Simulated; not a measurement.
**The substitutional impurity Pb_Ga in GaN (F-43m) at charge 0**

One charge state (0) of a substitutional impurity in GaN (F-43m), run in a cell of 54 host atoms with 1 Ga taken out and 1 Pb put in.

Program: an electronic-structure code. Level of theory: plane-wave PAW DFT, r2SCAN; relaxation and single points of a defect supercell. Results are calculated unless marked as measured.

### 1. Set-up

The cell holds 54 atoms: 26 Ga, 27 N and 1 Pb. Cell: a = 9.542 Å, b = 9.542 Å, c = 9.542 Å, α = 60.0°, β = 60.0°, γ = 60.0°. It derives from GaN (space group F-43m). Nearest the centre at fractional (0.333, 0.667, 0.667): Pb35 at 0.00 Å, N30 at 1.95 Å, N18 at 1.95 Å, N34 at 1.95 Å, N36 at 1.95 Å, Ga33 at 3.18 Å, Ga17 at 3.18 Å, Ga29 at 3.18 Å.

Coordinates:

```xyz
54
Lattice="0.0000 6.7473 6.7473 6.7473 0.0000 6.7473 6.7473 6.7473 0.0000" Properties=species:S:1:pos:R:3 pbc="T T T"
Ga    0.0000    0.0000    0.0000
N     1.1245    1.1245    1.1245
Ga    2.2491    2.2491    0.0000
N     3.3736    3.3736    1.1245
Ga    4.4982    4.4982    0.0000
N     5.6227    5.6227    1.1245
Ga    2.2491    0.0000    2.2491
N     3.3736    1.1245    3.3736
Ga    4.4982    2.2491    2.2491
N     5.6227    3.3736    3.3736
Ga    6.7473    4.4982    2.2491
N     7.8718    5.6227    3.3736
Ga    4.4982    0.0000    4.4982
N     5.6227    1.1245    5.6227
Ga    6.7473    2.2491    4.4982
N     7.8718    3.3736    5.6227
Ga    8.9964    4.4982    4.4982
N    10.1209    5.6227    5.6227
Ga    0.0000    2.2491    2.2491
N     1.1245    3.3736    3.3736
Ga    2.2491    4.4982    2.2491
N     3.3736    5.6227    3.3736
Ga    4.4982    6.7473    2.2491
N     5.6227    7.8718    3.3736
Ga    2.2491    2.2491    4.4982
N     3.3736    3.3736    5.6227
Ga    4.4982    4.4982    4.4982
N     5.6227    5.6227    5.6227
Ga    6.7473    6.7473    4.4982
N     7.8718    7.8718    5.6227
Ga    4.4982    2.2491    6.7473
N     5.6227    3.3736    7.8718
Ga    6.7473    4.4982    6.7473
N     7.8718    5.6227    7.8718
Pb    8.9964    6.7473    6.7473
N    10.1209    7.8718    7.8718
Ga    0.0000    4.4982    4.4982
N     1.1245    5.6227    5.6227
Ga    2.2491    6.7473    4.4982
N     3.3736    7.8718    5.6227
Ga    4.4982    8.9964    4.4982
N     5.6227   10.1209    5.6227
Ga    2.2491    4.4982    6.7473
N     3.3736    5.6227    7.8718
Ga    4.4982    6.7473    6.7473
N     5.6227    7.8718    7.8718
Ga    6.7473    8.9964    6.7473
N     7.8718   10.1209    7.8718
Ga    4.4982    4.4982    8.9964
N     5.6227    5.6227   10.1209
Ga    6.7473    6.7473    8.9964
N     7.8718    7.8718   10.1209
Ga    8.9964    8.9964    8.9964
N    10.1209   10.1209   10.1209
```

The host's dielectric constants go in as inputs: 6.00 for the electrons alone, 10.56 with the ions, computed on the host (DFPT, PBEsol, on the r2SCAN cell), and a cell off the functional's own equilibrium shifts the ionic part.

The cell's shortest repeat is 9.5 Å.

The total moment is held at 1 μB.

### 2. Relaxing the atoms, r2SCAN

Each atom starts 0.05 Å or so off its site in a random direction: a symmetric start keeps its symmetry, and would miss off-centre moves and Jahn–Teller distortions. Forces are taken on a 2×2×2 shifted mesh. The electron count is odd, so at least one spin is unpaired; this run locks the moment at 1 μB.

Input file q0_M1.relax/input.yaml:

```yaml
crystal:
  lattice:
    - [0.0, 6.74729083, 6.74729083]
    - [6.74729083, 0.0, 6.74729083]
    - [6.74729083, 6.74729083, 0.0]
  atoms:
    - { symbol: Ga, position: [0.0, 0.0, 0.0] }
    - { symbol: "N", position: [0.08333333, 0.08333333, 0.08333333] }
    - { symbol: Ga, position: [0.0, 0.0, 0.33333333] }
    - { symbol: "N", position: [0.08333333, 0.08333333, 0.41666667] }
    - { symbol: Ga, position: [0.0, 0.0, 0.66666667] }
    - { symbol: "N", position: [0.08333333, 0.08333333, 0.75] }
    - { symbol: Ga, position: [0.0, 0.33333333, 0.0] }
    - { symbol: "N", position: [0.08333333, 0.41666667, 0.08333333] }
    - { symbol: Ga, position: [0.0, 0.33333333, 0.33333333] }
    - { symbol: "N", position: [0.08333333, 0.41666667, 0.41666667] }
    - { symbol: Ga, position: [0.0, 0.33333333, 0.66666667] }
    - { symbol: "N", position: [0.08333333, 0.41666667, 0.75] }
    - { symbol: Ga, position: [0.0, 0.66666667, 0.0] }
    - { symbol: "N", position: [0.08333333, 0.75, 0.08333333] }
    - { symbol: Ga, position: [0.0, 0.66666667, 0.33333333] }
    - { symbol: "N", position: [0.08333333, 0.75, 0.41666667] }
    - { symbol: Ga, position: [0.0, 0.66666667, 0.66666667] }
    - { symbol: "N", position: [0.08333333, 0.75, 0.75] }
    - { symbol: Ga, position: [0.33333333, 0.0, 0.0] }
    - { symbol: "N", position: [0.41666667, 0.08333333, 0.08333333] }
    - { symbol: Ga, position: [0.33333333, 0.0, 0.33333333] }
    - { symbol: "N", position: [0.41666667, 0.08333333, 0.41666667] }
    - { symbol: Ga, position: [0.33333333, 0.0, 0.66666667] }
    - { symbol: "N", position: [0.41666667, 0.08333333, 0.75] }
    - { symbol: Ga, position: [0.33333333, 0.33333333, 0.0] }
    - { symbol: "N", position: [0.41666667, 0.41666667, 0.08333333] }
    - { symbol: Ga, position: [0.33333333, 0.33333333, 0.33333333] }
    - { symbol: "N", position: [0.41666667, 0.41666667, 0.41666667] }
    - { symbol: Ga, position: [0.33333333, 0.33333333, 0.66666667] }
    - { symbol: "N", position: [0.41666667, 0.41666667, 0.75] }
    - { symbol: Ga, position: [0.33333333, 0.66666667, 0.0] }
    - { symbol: "N", position: [0.41666667, 0.75, 0.08333333] }
    - { symbol: Ga, position: [0.33333333, 0.66666667, 0.33333333] }
    - { symbol: "N", position: [0.41666667, 0.75, 0.41666667] }
    - { symbol: Pb, position: [0.33333333, 0.66666667, 0.66666667] }
    - { symbol: "N", position: [0.41666667, 0.75, 0.75] }
    - { symbol: Ga, position: [0.66666667, 0.0, 0.0] }
    - { symbol: "N", position: [0.75, 0.08333333, 0.08333333] }
    - { symbol: Ga, position: [0.66666667, 0.0, 0.33333333] }
    - { symbol: "N", position: [0.75, 0.08333333, 0.41666667] }
    - { symbol: Ga, position: [0.66666667, 0.0, 0.66666667] }
    - { symbol: "N", position: [0.75, 0.08333333, 0.75] }
    - { symbol: Ga, position: [0.66666667, 0.33333333, 0.0] }
    - { symbol: "N", position: [0.75, 0.41666667, 0.08333333] }
    - { symbol: Ga, position: [0.66666667, 0.33333333, 0.33333333] }
    - { symbol: "N", position: [0.75, 0.41666667, 0.41666667] }
    - { symbol: Ga, position: [0.66666667, 0.33333333, 0.66666667] }
    - { symbol: "N", position: [0.75, 0.41666667, 0.75] }
    - { symbol: Ga, position: [0.66666667, 0.66666667, 0.0] }
    - { symbol: "N", position: [0.75, 0.75, 0.08333333] }
    - { symbol: Ga, position: [0.66666667, 0.66666667, 0.33333333] }
    - { symbol: "N", position: [0.75, 0.75, 0.41666667] }
    - { symbol: Ga, position: [0.66666667, 0.66666667, 0.66666667] }
    - { symbol: "N", position: [0.75, 0.75, 0.75] }
  host:
    repeats: [3, 3, 3]
    atoms:
      - { symbol: Ga, position: [0.0, 0.0, 0.0] }
      - { symbol: "N", position: [0.25, 0.25, 0.25] }
basis:
  ecutwfc: 500
  xc_grid: 2
hamiltonian:
  xc: r2scan
  pseudopotentials: { kind: paw, paw: { folder: soft_1 } }
kpoints:
  mp_grid: { grid: [2, 2, 2], shift: [0.5, 0.5, 0.5] }
magnetization:
  spin_polarized: true
  initial_magnetization: 1
  spin_locking: { lock_magnetization: hard }
scf:
  occupations: { method: fixed }
  max_iter: 100
output:
  forces: true
  charged_corrections:
    epsilon: 6.0
    static_epsilon: 10.56
    defect_position: [0.333333, 0.666667, 0.666667]
relax:
  f_tol: 0.02
  max_steps: 80
  random_displacement: { amplitude: 0.05, seed: 2917 }
checkpoint:
  write: "../q0_M1.relax.run"
  compress: false
  write_wavefunctions: true
  write_every: 100000
```

Command:

```
$ dft run input.yaml --threads 4 --pin off --max-ram 15073MiB --backend cpu --events-out ev --progress --plain --runs-dir out
```

Numbers of over 12 decimals in the logs are rounded to 6 here.

Output:

```text
[... repeated set-up lines and file paths are left out, and long positions are rounded to six places ...]
Warning: This run holds its total moment fixed (magnetization.spin_locking.lock_magnetization: hard) and mixes its density by anderson or broyden (scf.mixing.algorithm, typed or taken by auto). [...]
Engine: dft, aarch64-unknown-linux-gnu
Pseudopotentials: kind: paw
Pseudopotential: Ga, paw, valence charge 13, recommended cutoff 500 eV (meta_gga), soft_1/Ga.paw
Pseudopotential: N, paw, valence charge 5, recommended cutoff 500 eV (meta_gga), soft_1/N.paw
Pseudopotential: Pb, paw, valence charge 14, recommended cutoff 500 eV (meta_gga), soft_1/Pb.paw
Functional definition: r2SCAN
  parameter k0 = 0.174
  parameter k1 = 0.065
  parameter a1 = 4.9479
  exchange = r2scan_x(k0 = k0, k1 = k1, a1 = a1)
  correlation = r2scan_c
Crystal: 54 atoms, lattice volume = 614.353 Å³
Basis set: ecut = 500 eV, 15593 PW (Γ), exchange–correlation on 144×144×144 points (8 copies of the dense FFT grid, shifted against one another)
Bands: 298, of which v1, the nominal top of the filled ones, is band 244 counted from 1 (243 counted from 0)
Symmetry: 1 space group operations
k-points: 4 of 8 (time reversal used)
Non-local potential: Ga, projectors of the file, l = 0: 2, l = 1: 2, l = 2: 3, l = 3: 1
Non-local potential: N, projectors of the file, l = 0: 2, l = 1: 2, l = 2: 1
Non-local potential: Pb, projectors of the file, l = 0: 2, l = 1: 2, l = 2: 2, l = 3: 1
PAW form: soft (Blöchl's): semilocal exchange-correlation on the pseudo side does not see the compensation charge
PAW frozen core: Ga, regenerated for the run's functional (the file was generated under x = pbe(κ = 0.804, μ = 0.219515), c = pbe(β = 0.066725))
PAW frozen core: N, regenerated for the run's functional (the file was generated under x = pbe(κ = 0.804, μ = 0.219515), c = pbe(β = 0.066725))
PAW frozen core: Pb, regenerated for the run's functional (the file was generated under x = pbe(κ = 0.804, μ = 0.219515), c = pbe(β = 0.066725))
PAW one-centre angular grid: Ga, 590 points (default); XC on 160 Gauss nodes
PAW one-centre angular grid: N, 302 points (default); XC on 160 Gauss nodes
PAW one-centre angular grid: Pb, 590 points (default); XC on 160 Gauss nodes
Initial density: superposition of atomic densities (chi_scale 0.1, normalization cell, long waves kept (reshape's long-wave potential 0.31 eV rms))
Starting moments: Σ|m| = 1 μB on 54 of 54 sites
Initial wavefunctions: pseudopotential atomic-orbital guess
Functional: x = r2scan, c = r2scan; τ floored in thin density (d = 2e-4 eV/Å³)
SCF iter   1: F=—  HF=-120902.138491 eV  |F-HF|=—  |Δ(HF+E_count)|=         —  Δρ=6.02e-2 (↑5.80e-2 ↓6.02e-2)  dr2=7.64e1  dr2_τ=2.04e0  dr2_m=2.53e-2  M=1.000 μB ∫|m|=1.037 μB  β_m=1.20  ethr=3.10e-3  ⟨swp⟩=5.0  Hψ=6943  notcnv=0  defer=402
preconditioner: auto → Resta (q_TF=auto, 2.625 Å⁻¹)  ε∞=4.4  [insulator: Δε(μ)=0.583 eV  Ē_g=17.932 eV  n_scr=168 (ndim 8)  ℏωp=33.1 eV  f_vac=0.000  ε∞_Penn≈4.4]
spin=Collinear: Resta preconditioning applied to the charge; magnetization (m = ρ↑ − ρ↓) channel mixes plain (no charge-response kernel on spin).
SCF iter   2: F=—  HF=-120889.113354 eV  |F-HF|=—  |Δ(HF+E_count)|=    1.30e1  Δρ=3.75e-2 (↑3.75e-2 ↓3.69e-2)  dr2=2.75e1  dr2_τ=1.07e-1  dr2_m=1.16e-3  M=1.000 μB ∫|m|=1.075 μB  β_m=1.20  ethr=3.10e-3  ⟨swp⟩=2.6  Hψ=4567  notcnv=0  defer=407  κ⁻¹=1.0e0(r=1)
SCF iter   3: F=—  HF=-120886.139880 eV  |F-HF|=—  |Δ(HF+E_count)|=    2.97e0  Δρ=1.70e-2 (↑1.66e-2 ↓1.70e-2)  dr2=4.23e0  dr2_τ=2.43e-2  dr2_m=2.63e-3  M=1.000 μB ∫|m|=1.088 μB  β_m=1.20  ethr=3.10e-3  ⟨swp⟩=4.0  Hψ=4081  notcnv=0  defer=411  κ⁻¹=7.7e-2(r=2)
SCF iter   4: F=—  HF=-120885.944612 eV  |F-HF|=—  |Δ(HF+E_count)|=   1.95e-1  Δρ=9.56e-3 (↑9.56e-3 ↓9.36e-3)  dr2=1.24e0  dr2_τ=1.21e-2  dr2_m=7.07e-4  M=1.000 μB ∫|m|=1.092 μB  β_m=1.20  ethr=8.68e-4  ⟨swp⟩=3.2  Hψ=3165  notcnv=0  defer=419  κ⁻¹=9.9e-3(r=3)
SCF iter   5: F=—  HF=-120885.846110 eV  |F-HF|=—  |Δ(HF+E_count)|=   9.85e-2  Δρ=2.15e-3 (↑2.15e-3 ↓1.88e-3)  dr2=9.59e-2  dr2_τ=5.83e-4  dr2_m=1.38e-3  M=1.000 μB ∫|m|=1.104 μB  β_m=1.20  ethr=2.54e-4  ⟨swp⟩=3.4  Hψ=2926  notcnv=0  defer=420  κ⁻¹=6.0e-4(r=4)
SCF iter   6: F=—  HF=-120885.867649 eV  |F-HF|=—  |Δ(HF+E_count)|=   2.15e-2  Δρ=1.93e-3 (↑1.72e-3 ↓1.93e-3)  dr2=3.83e-2  dr2_τ=3.64e-4  dr2_m=1.75e-4  M=1.000 μB ∫|m|=1.102 μB  β_m=1.20  ethr=1.97e-5  ⟨swp⟩=3.5  Hψ=4134  notcnv=0  defer=420  κ⁻¹=3.2e-4(r=5)
SCF iter   7: F=—  HF=-120885.891592 eV  |F-HF|=—  |Δ(HF+E_count)|=   2.39e-2  Δρ=7.88e-4 (↑7.88e-4 ↓6.91e-4)  dr2=7.23e-3  dr2_τ=4.62e-5  dr2_m=9.91e-5  M=1.000 μB ∫|m|=1.097 μB  β_m=1.20  ethr=7.86e-6  ⟨swp⟩=3.6  Hψ=3975  notcnv=0  defer=420  κ⁻¹=6.0e-5(r=6)
SCF iter   8: F=—  HF=-120885.892890 eV  |F-HF|=—  |Δ(HF+E_count)|=   1.30e-3  Δρ=2.27e-4 (↑2.19e-4 ↓2.27e-4)  dr2=7.82e-4  dr2_τ=8.08e-6  dr2_m=5.45e-6  M=1.000 μB ∫|m|=1.098 μB  β_m=1.20  ethr=1.48e-6  ⟨swp⟩=2.1  Hψ=4337  notcnv=0  defer=420  κ⁻¹=2.2e-5(r=7)
SCF iter   9: F=—  HF=-120885.892961 eV  |F-HF|=—  |Δ(HF+E_count)|=   7.09e-5  Δρ=1.03e-4 (↑1.03e-4 ↓1.02e-4)  dr2=1.58e-4  dr2_τ=2.78e-6  dr2_m=8.87e-6  M=1.000 μB ∫|m|=1.099 μB  β_m=1.20  ethr=1.61e-7  ⟨swp⟩=3.0  Hψ=4083  notcnv=0  defer=420  κ⁻¹=2.3e-6(r=8)
[...]
relax step   1: F+E_penalty+E_count = -120885.89326810 eV  Δ(F+E_penalty+E_count) = +0.000e0 eV  max|allowed force component| = 5.256e0 eV/Å  Δτ_max = 0.0000 Å  (12 SCF iters, dr2 threshold 1.00e-5 eV, accepted)
[...]
relax step   2: F+E_penalty+E_count = -120889.09439107 eV  Δ(F+E_penalty+E_count) = -3.201e0 eV  max|allowed force component| = 1.593e0 eV/Å  Δτ_max = 0.1936 Å  (9 SCF iters, dr2 threshold 1.00e-4 eV, accepted)
relax step   3: F+E_penalty+E_count = -120889.82767002 eV  Δ(F+E_penalty+E_count) = -7.333e-1 eV  max|allowed force component| = 1.011e-1 eV/Å  Δτ_max = 0.1074 Å  (8 SCF iters, dr2 threshold 1.00e-4 eV, accepted)
relax step   4: F+E_penalty+E_count = -120889.83370709 eV  Δ(F+E_penalty+E_count) = -6.037e-3 eV  max|allowed force component| = 2.025e-2 eV/Å  Δτ_max = 0.0090 Å  (8 SCF iters, dr2 threshold 6.39e-7 eV, accepted)
[...]
relax step   5: F+E_penalty+E_count = -120889.83394335 eV  Δ(F+E_penalty+E_count) = -2.363e-4 eV  max|allowed force component| = 4.026e-3 eV/Å  Δτ_max = 0.0047 Å  (7 SCF iters, accepted)
NSCF: frozen V_eff on 4 k-points
the band table was solved once a step of the walk had ended and its energy, with any forces and stress, was formed, with the checks that follow a solve (9484 applications of the Hamiltonian). They found nothing against the state; [...]
iter 1 solved again at ethr=7.09e-12 eV; its pass at ethr=3.10e-3 eV (dr2=3.45e-8 eV) is discarded
SCF iter   1: F=—  HF=-120889.833943 eV  |F-HF|=—  |Δ(HF+E_count)|=         —  Δρ=1.40e-6 (↑1.40e-6 ↓1.40e-6)  dr2=3.45e-8  dr2_τ=3.56e-10  dr2_m=5.81e-10  M=1.000 μB ∫|m|=1.203 μB  β_m=1.20  ethr=7.09e-12  ⟨swp⟩=1.0  Hψ=6624  notcnv=0
SCF iter   2: F=-120889.833943 eV  HF=-120889.833943 eV  |F-HF|=2.89e-8  |Δ(HF+E_count)|=   2.58e-8  Δρ=9.68e-7 (↑9.67e-7 ↓9.68e-7)  dr2=1.81e-8  dr2_τ=1.26e-10  dr2_m=1.89e-11  M=1.000 μB ∫|m|=1.203 μB  ethr=7.09e-12  ⟨swp⟩=2.5  Hψ=4368  notcnv=0
SCF 6 converged in 2 iterations: F = -120889.833943 eV  dr2 = 1.81e-8
NSCF: frozen V_eff on 4 k-points
the band table was solved once a step of the walk had ended and its energy, with any forces and stress, was formed, with the checks that follow a solve (7233 applications of the Hamiltonian). They found nothing against the state; [...]
SCF converged after 2 iterations
Stability not checked: this state was not tested for a lower state beside it, because the mixer in use, unlike msr1, does not test its closes by its own steps (another_mixer; see scf.mixing.algorithm and scf.lower_state_search)
Magnetization: 1.0000 μB (244.0000 up, 243.0000 down)
Absolute magnetization: 1.1560 μB (∫|ρ↑−ρ↓|, with the PAW one-centre terms)
Spin contamination: 0.0058 ħ² per cell (⟨S²⟩ above its minimum at these occupations)
Per-site moments (μB) at R_I (Å): [(2.6728472833407115e-5, 0.803605), (0.000866964, 0.803575), (3.0024031150563353e-5, 0.803573), [... 51 left out ...]
Free energy (F): -120889.833943 eV
Harris-Foulkes:  -120889.833943 eV  (|F-HF|=2.89e-8)
Internal energy: -120889.833943 eV  (E = F + TS)
E sigma→0 (E₀):  -120889.833943 eV
Fermi energy:    12.126218 (↑ 12.126218, ↓ 9.750698) eV
--- Per-component energies (eV) ---
  E_band       = -278.630287
  E_kinetic    = 6696.508176
  E_local      = -37617.888395  (includes V_loc(G=0)·N_el)
  E_nonlocal   = -1032.916100
  E_hartree    = 23702.870045
  E_xc         = -3270.107713
  E_vxc        = -3883.016111  (∫ρ·V_xc dr)
  E_paw        = -66232.772864  (= ΣΔE_a)
  E_vpaw       = -12061.438007  (= ΣTr[D̂ρ^β])
  E_aug_tail   = 0.000446  (compensation charges beyond the density's cutoff)
  E_vtau       = 214.379633  (kinetic-family band-sum trace: ∫τ·v_τ [+ j·A + Jᵃ·Aᵃ] dr)
  E_ewald      = -43118.714892
  E_core_change = -16.812647  (= ΣΔE_core)
  E_smearing   = -0.000000  (= −TS)
  E_closure    = -0.000000  (closes the sum)
  Σ components = -120889.833943   (vs F -120889.833943, Δ=0.00e0)
--- Forces (eV/Å), atoms counted from 1 ---
  atom   1  Ga     0.00164222     0.00020539     0.00038027
  atom   2  N      0.00033375     0.00014658     0.00008730
  [... 14 atoms left out ...]
  atom  17  Ga     0.00000277    -0.00067105    -0.00053867
  atom  18  N      0.00400237     0.00287722     0.00113123
  [... 6 atoms left out ...]
  atom  25  Ga     0.00026590    -0.00035768     0.00027633
  [... 3 atoms left out ...]
  atom  29  Ga    -0.00063542     0.00027820    -0.00014478
  atom  30  N      0.00263434     0.00397615    -0.00025976
  [... 2 atoms left out ...]
  atom  33  Ga    -0.00095769    -0.00067388     0.00054953
  atom  34  N      0.00140208    -0.00010173     0.00399780
  atom  35  Pb     0.00073261     0.00049433     0.00068447
  atom  36  N     -0.00063074    -0.00184024    -0.00271218
  [... 10 atoms left out ...]
  atom  47  Ga     0.00018601    -0.00056942     0.00007041
  [... 7 atoms left out ...]
  max |Σ_I F_I| component: 4.84e-3 eV/Å
--- Band table (eV; the first three rows and the last of 8) ---
  k-point 0 ↑: bands = ["-7.1148", "-7.0668", "-7.0664", "-7.0075", [... 290 left out ...] "19.2177", "19.4464", "20.0584", "20.0587"]
  k-point 1 ↑: bands = ["-7.1076", "-7.0656", "-7.0649", "-6.8268", [... 290 left out ...] "18.9342", "19.3188", "19.5631", "19.7939"]
  [... further k-points left out ...]
--- Relaxed structure (5 steps of the walk, 5 accepted, 0 SCFs on fresh bases) ---
  F+E_penalty+E_count = -120889.83394335 eV   max|allowed force component| = 4.026e-3 eV/Å
  atoms:
    - { symbol: Ga, position: [-0.000723, 4.840039250420295e-5, 0.000263] }
    - { symbol: N, position: [0.082835, 0.083296, 0.083506] }
    [... 14 atoms left out ...]
    - { symbol: Ga, position: [-0.005301, 0.666548, 0.666755] }
    - { symbol: N, position: [0.049895, 0.760880, 0.761064] }
    [... 6 atoms left out ...]
    - { symbol: Ga, position: [0.332512, 0.328759, 0.005039] }
    [... 3 atoms left out ...]
    - { symbol: Ga, position: [0.332462, 0.328797, 0.666755] }
    - { symbol: N, position: [0.426790, 0.384040, 0.761038] }
    [... 2 atoms left out ...]
    - { symbol: Ga, position: [0.332461, 0.666538, 0.329027] }
    - { symbol: N, position: [0.426774, 0.760823, 0.384293] }
    - { symbol: Pb, position: [0.332747, 0.666873, 0.667117] }
    - { symbol: N, position: [0.427156, 0.761211, 0.761406] }
    [... 10 atoms left out ...]
    - { symbol: Ga, position: [0.670771, 0.328751, 0.666797] }
    [... 7 atoms left out ...]
```

Run time: 13 min. Hardware: 4 threads of Arm Neoverse V1, shared host; peak memory 6.1 GiB; 50 min of CPU time.

Step by step:

```tsv
step	energy less that of the first step (eV)	largest force component (eV/Å)
1	0.0000	5.2564
2	-3.2011	1.5927
3	-3.9344	0.1011
4	-3.9404	0.0203
5	-3.9407	0.0040
```

The atoms that moved most (Å, from the sites as typed, ahead of the random displacement, the mean shift of all atoms taken out):

```tsv
atom	dx	dy	dz	length
N36	0.151	0.151	0.151	0.261
N18	0.146	-0.148	-0.148	0.255
N30	-0.148	0.146	-0.147	0.255
N34	-0.147	-0.147	0.146	0.254
Ga53	-0.001	0.033	0.033	0.047
Ga23	0.033	-0.001	0.033	0.047
Ga31	0.033	0.033	-0.001	0.046
Ga17	-0.002	-0.032	-0.032	0.045
```

The largest force component ends at 0.0040 eV/Å, within the tolerance of 0.02 eV/Å. The energy fell by 3.94 eV, counted from the randomly displaced start.

Neighbours of Pb35 at the end:

```tsv
atom	distance (Å)
N34	2.204
N30	2.204
N18	2.204
N36	2.205
Ga31	3.224
Ga23	3.224
Ga53	3.224
Ga13	3.225
Ga25	3.225
Ga5	3.226
Ga21	3.226
Ga47	3.226
Ga51	3.226
Ga17	3.229
Ga29	3.229
Ga33	3.229
```

[end of part 1 of 2]

[Logs are printed without paths, hosts, clocks, repeated set-up lines and the standing remarks that a program may print on its own settings, such as how far it seeks lower states.]

[Hosts, paths, dates, database ids (printed as entryN), source tags and the programs' standing remarks are cut or masked in the printed files.]

[A defect's name tells the site on which it was built; relaxed atoms can leave that site.]

[For some hosts the program warned that the k-mesh of the response run may be too coarse for force constants and the static dielectric constant; such warnings are not shown here.]
